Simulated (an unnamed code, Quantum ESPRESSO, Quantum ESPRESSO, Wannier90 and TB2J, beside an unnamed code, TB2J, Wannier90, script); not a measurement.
# TB2J couplings of Ti3Al against the force theorem without a model

Aim: the exchange couplings of Ti3Al from a Wannier model by TB2J, checked against a sum over the plane-wave states themselves.

Main program and level: Quantum ESPRESSO, Wannier90 and TB2J, beside the unnamed code; PBE, plane waves, collinear spins.

This account leaves out most program logs.

In doubt: couplings from runs with rigid moments are approximate, which bears on exchange couplings and what follows from them.

### Step 1. The structure

It takes space group Fm-3m (No. 225, cubic). Conventional cell: a = 6.464 Å, b = 6.464 Å, c = 6.464 Å, α = 90.00°, β = 90.00°, γ = 90.00°. Nearest to Ti lie 4 Ti at 2.80 Å and 4 Al at 2.80 Å. Ti has 8 Ti at 2.80 Å nearest. Nearest to Al lie 8 Ti at 2.80 Å. Farther neighbours are not listed.

Coordinates:

```cif
data_structure
_symmetry_space_group_name_H-M 'P 1'
_symmetry_Int_Tables_number 1
_cell_length_a 4.5704
_cell_length_b 4.5704
_cell_length_c 4.5704
_cell_angle_alpha 60.000
_cell_angle_beta 60.000
_cell_angle_gamma 60.000
_cell_volume 67.51
loop_
_atom_site_label
_atom_site_type_symbol
_atom_site_fract_x
_atom_site_fract_y
_atom_site_fract_z
_atom_site_occupancy
Ti1 Ti 0.75000 0.75000 0.75000 1
Ti2 Ti 0.25000 0.25000 0.25000 1
Ti3 Ti 0.00000 0.00000 0.00000 1
Al4 Al 0.50000 0.50000 0.50000 1
```

The cell is taken from the Materials Project. The cell comes from a database of computed structures and need not be a phase that has been made.

### Step 2. Self-consistent run

Isotropic couplings come from the two spin channels of a collinear state, so this run has no spin–orbit coupling. It also sets the energy scale for the windows.

Starting order: signs ++− on the magnetic atoms.

scf.in reads:

```
&control
  calculation = 'scf', prefix = 'w', outdir = './tmp', pseudo_dir = './pseudo'
/
&system
  ibrav = 0, nat = 4, ntyp = 3
  ecutwfc = 63
  occupations = 'smearing', smearing = 'fd', degauss = 0.003675
  nbnd = 46
  nspin = 2
  starting_magnetization(1) = 0.125
  starting_magnetization(2) = -0.125
/
&electrons
  conv_thr = 1e-09, mixing_beta = 0.4, mixing_mode = 'plain', electron_maxstep = 100
/
CELL_PARAMETERS angstrom
 0.00000000 3.23178100 3.23178100
 3.23178100 0.00000000 3.23178100
 3.23178100 3.23178100 0.00000000
ATOMIC_SPECIES
 Ti1 1.0 Ti.upf
 Ti2 1.0 Ti.upf
 Al 1.0 Al.upf
ATOMIC_POSITIONS crystal
 Ti1 0.75000000 0.75000000 0.75000000
 Ti1 0.25000000 0.25000000 0.25000000
 Ti2 0.00000000 0.00000000 0.00000000
 Al 0.50000000 0.50000000 0.50000000
K_POINTS automatic
 5 5 5 0 0 0
```

Run with:

```
$ OMP_NUM_THREADS=1 mpirun -n 2 pw.x -nk 2 -in scf.in > scf.out
```

This step gave:

```yaml
fermi_energy: 11.96 eV
magnetization: -1.85 μB
absolute_magnetization: 1.98 μB
```

Spin moment in the sphere by atom:

```csv
atom,spin moment in the sphere (μB)
Ti1,-0.19
Ti2,-0.19
Ti3,-1.06
Al4,0.03
```

The run ends ferromagnetic; some typed moments changed sign, turned or fell under 0.15 μB.

### Step 3. States on the Wannier mesh

This interface needs every point of a uniform mesh, without symmetry, and many empty states for the outer window.

nscf.in reads:

```
&control
  calculation = 'nscf', prefix = 'w', outdir = './tmp', pseudo_dir = './pseudo', verbosity = 'low'
/
&system
  ibrav = 0, nat = 4, ntyp = 3
  ecutwfc = 63
  occupations = 'smearing', smearing = 'fd', degauss = 0.003675
  nbnd = 76
  nspin = 2
  starting_magnetization(1) = 0.125
  starting_magnetization(2) = -0.125
  nosym = .true., noinv = .true.
/
&electrons
  conv_thr = 1e-09, mixing_beta = 0.4, mixing_mode = 'plain', electron_maxstep = 100, diago_full_acc = .true.
/
CELL_PARAMETERS angstrom
 0.00000000 3.23178100 3.23178100
 3.23178100 0.00000000 3.23178100
 3.23178100 3.23178100 0.00000000
ATOMIC_SPECIES
 Ti1 1.0 Ti.upf
 Ti2 1.0 Ti.upf
 Al 1.0 Al.upf
ATOMIC_POSITIONS crystal
 Ti1 0.75000000 0.75000000 0.75000000
 Ti1 0.25000000 0.25000000 0.25000000
 Ti2 0.00000000 0.00000000 0.00000000
 Al 0.50000000 0.50000000 0.50000000
K_POINTS crystal
27
 0.0000000000 0.0000000000 0.0000000000 0.03703704
 0.0000000000 0.0000000000 0.3333333333 0.03703704
 0.0000000000 0.0000000000 0.6666666667 0.03703704
 ... (the rest of the uniform mesh)
```

Run with:

```
$ OMP_NUM_THREADS=1 mpirun -n 2 pw.x -nk 2 -in nscf.in > nscf.out
```

### Step 4. The interface to Wannier90, spin up

Overlaps and projections are written for Wannier90; the same call with spin_component = 'down' serves the other channel.

pw2wan.in reads:

```
&inputpp
  outdir = './tmp', prefix = 'w', seedname = 'w_up'
  write_mmn = .true., write_amn = .true., spin_component = 'up'
/
```

Run with:

```
$ OMP_NUM_THREADS=1 mpirun -n 2 pw2wannier90.x -in pw2wan.in > pw2wannier90_up.out
```

### Step 5. Subspace and localisation, spin up

Wannier90 first disentangles the subspace, then fixes the gauge.

w_up.win reads:

```
num_wann = 31
num_bands = 64
exclude_bands = 1-12
dis_win_max = 48.95
dis_froz_max = 13.96
dis_num_iter = 200
dis_conv_tol = 1e-7
dis_mix_ratio = 0.8
num_iter = 100
conv_tol = 1e-6
conv_window = 4
num_print_cycles = 50
guiding_centres = true
write_hr = true
write_xyz = true
begin projections
f=0.750000,0.750000,0.750000:s;p;d
f=0.250000,0.250000,0.250000:s;p;d
f=0.000000,0.000000,0.000000:s;p;d
f=0.500000,0.500000,0.500000:s;p
end projections
begin unit_cell_cart
ang
 0.00000000 3.23178100 3.23178100
 3.23178100 0.00000000 3.23178100
 3.23178100 3.23178100 0.00000000
end unit_cell_cart
begin atoms_frac
Ti 0.75000000 0.75000000 0.75000000
Ti 0.25000000 0.25000000 0.25000000
Ti 0.00000000 0.00000000 0.00000000
Al 0.50000000 0.50000000 0.50000000
end atoms_frac
mp_grid = 3 3 3
begin kpoints
 0.0000000000 0.0000000000 0.0000000000
 0.0000000000 0.0000000000 0.3333333333
 0.0000000000 0.0000000000 0.6666666667
 ... (the rest of the uniform mesh)
end kpoints
```

Run with:

```
$ OMP_NUM_THREADS=1 mpirun -n 2 wannier90.x w_up > wannier90_up.out
```

Read from the output:

```
gauge-invariant spread : 24.45 Å²
diagonal spread        : 6.62e-4 Å²
off-diagonal spread    : 5.313 Å²
total spread           : 29.76 Å²
```

Interpolated by postw90 (geninterp) along a path through the zone, the model misses the run's bands near the Fermi energy by 20 meV r.m.s. (83 meV at most).

### Step 6. Subspace and localisation, spin down

w_dn.win is the same file as w_up.win; the overlaps are those of the other spin channel.

Run with:

```
$ OMP_NUM_THREADS=1 mpirun -n 2 wannier90.x w_dn > wannier90_dn.out
```

This step gave:

- gauge-invariant spread: 24.32 Å²
- diagonal spread: 5.04e-4 Å²
- off-diagonal spread: 5.656 Å²
- total spread: 29.97 Å²

Interpolated by postw90 (geninterp) along a path through the zone, the model misses the run's bands near the Fermi energy by 17 meV r.m.s. (89 meV at most).

### Step 7. Couplings by TB2J, mesh 7×7×7

TB2J builds Green's functions from the two spin models and rotates the on-site exchange splitting of each magnetic atom.

Run with:

```
$ OMP_NUM_THREADS=1 wann2J.py --posfile POSCAR --efermi 11.9622 --kmesh 7 7 7 --elements Ti --prefix_up w_up --prefix_down w_dn --emin -8.8 --nz 60 --rcut 8 --np 1 --output_path TB2J_results > tb2j.out
```

exchange.out, its first lines:

```text
==========================================================================================
Information:
Exchange parameters generated by TB2J 0.9.22
 Input from collinear Wannier90 data.
 Tight binding data from ./.
 Prefix of wannier function files:w_up and w_dn.
Warning: Please check if the noise level of Wannier function Hamiltonian to make sure it is much smaller than the exchange values.

Wannier90 WS interpolation: global ndegen Wigner-Seitz weights (scheme 1).

==========================================================================================
Cell (Angstrom):
0.00000000  3.23178100  3.23178100
3.23178100  0.00000000  3.23178100
3.23178100  3.23178100  0.00000000

==========================================================================================
Atoms:
(Note: charge and magmoms only count the wannier functions.)
Atom number        x             y             z       w_charge  w_magmom
Ti1             4.84767150    4.84767150    4.84767150    5.4085   -0.0155
Ti2             1.61589050    1.61589050    1.61589050    3.4659   -0.2025
Ti3             0.00000000    0.00000000    0.00000000    5.3919   -0.7853
Al1             3.23178100    3.23178100    3.23178100    1.7236    0.0340
Total                                                    15.9899   -0.9694

==========================================================================================
Orbitals used in decomposition:
The name of the orbitals for the decomposition:
Ti1 : ['orb_1', 'orb_2', 'orb_3', 'orb_4', 'orb_5', 'orb_6', 'orb_7', 'orb_8', 'orb_9']
Ti2 : ['orb_1', 'orb_2', 'orb_3', 'orb_4', 'orb_5', 'orb_6', 'orb_7', 'orb_8', 'orb_9']
Ti3 : ['orb_1', 'orb_2', 'orb_3', 'orb_4', 'orb_5', 'orb_6', 'orb_7', 'orb_8', 'orb_9']

==========================================================================================
Exchange:
    i      j          R        J_iso(meV)          vector          distance(A)
----------------------------------------------------------------------------------------
   Ti3   Ti1   ( -1,  -1,  -1)  1.9952   (-1.616, -1.616, -1.616)  2.799
J_iso:  1.9952
Combined J tensor (meV) [J = Jiso*I + DMI_antisymmetric + Jani_symmetric]:
[[1.995 0.    0.   ]
 [0.    1.995 0.   ]
 [0.    0.    1.995]]
----------------------------------------------------------------------------------------
   Ti3   Ti1   ( -1,  -1,   0)  0.4294   ( 1.616,  1.616, -1.616)  2.799
J_iso:  0.4294
Combined J tensor (meV) [J = Jiso*I + DMI_antisymmetric + Jani_symmetric]:
[[0.429 0.    0.   ]
 [0.    0.429 0.   ]
 [0.    0.    0.429]]
----------------------------------------------------------------------------------------
   Ti1   Ti3   (  1,   1,   0)  0.4294   (-1.616, -1.616,  1.616)  2.799
J_iso:  0.4294
Combined J tensor (meV) [J = Jiso*I + DMI_antisymmetric + Jani_symmetric]:
[[0.429 0.    0.   ]
 [0.    0.429 0.   ]
 [0.    0.    0.429]]
----------------------------------------------------------------------------------------
   Ti1   Ti3   (  1,   1,   1)  1.9952   ( 1.616,  1.616,  1.616)  2.799
J_iso:  1.9952
```

### Step 8. The force theorem without a model

The same theorem can be summed over the plane-wave states with the whole exchange field, which needs no model and serves as the reference.

input.yaml reads:

```yaml
crystal:
  lattice:
    - [0.0, 3.231781, 3.231781]
    - [3.231781, 0.0, 3.231781]
    - [3.231781, 3.231781, 0.0]
  atoms:
    - { symbol: Ti, position: [0.75, 0.75, 0.75], spin: 1.0 }
    - { symbol: Ti, position: [0.25, 0.25, 0.25], spin: 1.0 }
    - { symbol: Ti, position: [0.0, 0.0, 0.0], spin: -1.0 }
    - { symbol: Al, position: [0.5, 0.5, 0.5] }
magnetization:
  spin_polarized: true
kpoints:
  mp_grid: { grid: [5, 5, 5] }
scf:
  occupations: { method: fermi_dirac, width: 0.1 }
  max_iter: 120
hamiltonian:
  xc: pbe
output:
  eigenstates:
    nscf_kmesh: { grid: [7, 7, 7] }
    top_band: c58
    exchange_couplings: { magnetic: [{ species: Ti }], moments: rigid }
```

Run with:

```
$ dft run input.yaml --threads 2 --pin off --max-ram 5120MiB --backend cpu --events-out ev --progress --plain --runs-dir out
```

It took 4.4 s on 2 threads; peak memory 0.47 GiB.

Both sets by shell (meV; means, or a range where the pairs of a shell differ clearly):

```csv
pair,distance (Å),pairs,TB2J,without a model
Ti-Ti,2.799,16,0.429 to 14.9,6.87
Ti-Ti,3.232,12,0.129 to 3.98,-0.0759
Ti-Ti,4.570,36,-8.37 to 1.69,0.0396 to 1.57
Ti-Ti,5.359,48,-1.09 to 0.927,0.0976
Ti-Ti,5.598,16,-0.631 to 0.837,-0.108 to 0.0287
Ti-Ti,6.464,18,-0.452 to 0.193,-0.562 to 0.0130
Ti-Ti,7.044,48,-0.427 to 0.341,-0.00939
Ti-Ti,7.226,48,-0.271 to 0.505,0.00813
```

### Step 9. Summary of results

```yaml
j_of_ti_ti_at_2p799_a_tb2j: 0.429 to 14.9 meV
j_of_ti_ti_at_2p799_a_without_a_model: 6.87 meV
r_m_s_difference_over_the_listed_pairs: 98 % of the reference
```

In words: For the strongest shell of the reference, Ti-Ti at 2.799 Å, TB2J gives 0.429 to 14.9 meV and the sum without a model 6.87 meV; over all listed pairs the two differ by 98 % of the reference (r.m.s.). Bonds that the symmetry of this state makes equal differ in TB2J by up to 97 % of its largest coupling, so the Wannier model or TB2J's handling of it breaks the symmetry, and the couplings can't be used. TB2J takes the on-site part of the exchange splitting and leaves out spin-dependent hoppings, so its couplings hang on the Wannier functions; known faults of TB2J with misplaced Wannier centres can add to a miss. The reference is free of that choice, but its convergence in the mesh wasn't tested. Potentials (norm-conserving and PAW), meshes and smearings (0.05 and 0.1 eV) differ too, and the largest site moments are 1.06 and 0.96 μB. Both rotate rigid moments at a frozen potential, which can miss size and sign. The run left the typed order; the couplings belong to the state that it reached.

[Logs and program files are shortened in this print: banners, set-up blocks, solver, clock and traceback lines can be left out without a mark of their own.]

[Logs are printed without paths, hosts, clocks, repeated set-up lines and the standing remarks that a program may print on its own settings, such as how far it seeks lower states.]

[Hosts, paths, dates, database ids (printed as entryN), source tags and the programs' standing remarks are cut or masked in the printed files.]

[Where a cell is said to come from a database of computed structures, the database is the Materials Project.]

[Lattice constants of own cells that a recipe calls measured were typed without a cited source.]

[This study's Quantum ESPRESSO runs used version 7.5.]
